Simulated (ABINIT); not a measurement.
ScHO2 (R-3m), treated twice.

It takes space group R-3m (No. 166, trigonal). The conventional cell has a = 3.233 Å, b = 3.233 Å, c = 13.593 Å, α = 90.00°, β = 90.00°, γ = 120.00°. Nearest to Sc lie 6 O at 2.14 Å. H has 2 O at 1.22 Å nearest. O has 1 H at 1.22 Å and 3 Sc at 2.14 Å nearest. Farther neighbours and most contacts between anions are not listed.

```
Sc H O
1.0
     1.61659    0.93334    4.53092
    -1.61659    0.93334    4.53092
     0.00000   -1.86668    4.53092
Sc H O
1 1 2
Direct
  0.00000 0.00000 0.00000
  0.50000 0.50000 0.50000
  0.58970 0.58970 0.58970
  0.41030 0.41030 0.41030
```

The cell and positions are those that the Materials Project relaxed with its own functionals (PBE, PBE+U or r2SCAN), kept fixed.

The first (ABINIT, G0W0 on PBEsol, norm-conserving files, 4×4×4 mesh, 61 bands, screening to 130.6 eV, Godby-Needs plasmon pole) moved the gap on the mesh from 4.08 eV to 6.64 eV.

Question: What gap does the second give (ABINIT, evGW0 on PBEsol, norm-conserving files, 4×4×4 mesh, 61 bands, screening to 130.6 eV, Godby-Needs plasmon pole, carried to self-consistency)?

7.11 eV, that is +0.48 eV from the first. Updating the levels in G widens the gap a little.

A denser mesh or path gives a starting gap of 3.96 eV: the GW mesh misses a band edge, so its gaps are not the fundamental one.

Wall times in the study that this comes from, which may hold more runs than are used here (ABINIT, PBEsol, ScHO2, 4 atoms, cutoff 36 Ha), all on 8 MPI ranks of Arm Neoverse V2, shared host:

| run | k-mesh | bands | screening cutoff | frequencies | runs | wall time |
| --- | --- | --- | --- | --- | --- | --- |
| SCF | 8×8×8 | – | – | – | 1 | 26 s |
| states at fixed density | 4×4×4 | 67 | – | – | 1 | 11 s |
| screening | 4×4×4 | 61 | 4.8 Ha | plasmon pole | 1 | 23 s |
| G0W0 self-energy | 4×4×4 | 61 | 4.8 Ha | plasmon pole | 1 | 6.9 s |
| evGW0 self-energy, one cycle | 4×4×4 | 61 | 4.8 Ha | plasmon pole | 3 | 52 s each |

Each time is that of one step. Some steps read the files of earlier runs, which need not all be listed here.

[Paths, hosts, dates, memory and timing lines, banners, echoed tables and standing remarks are left out of the program output.]

[Logs are printed without paths, hosts, clocks, repeated set-up lines and the standing remarks that a program may print on its own settings, such as how far it seeks lower states.]

[Runs of the session that timed out or met a known fault of the program may be left out.]

[Hosts, paths, dates, database ids (printed as entryN), source tags and the programs' standing remarks are cut or masked in the printed files.]

[G0W0 gaps are taken among the corrected bands and points alone; a level outside them can change the order at an edge.]

[Where the unnamed code stands beside ABINIT at settings called matched, ABINIT's density can come from a denser mesh and the files from another edition; pairs whose starting gaps differed by over 0.03 eV were left out, so agreement reads better than it is.]
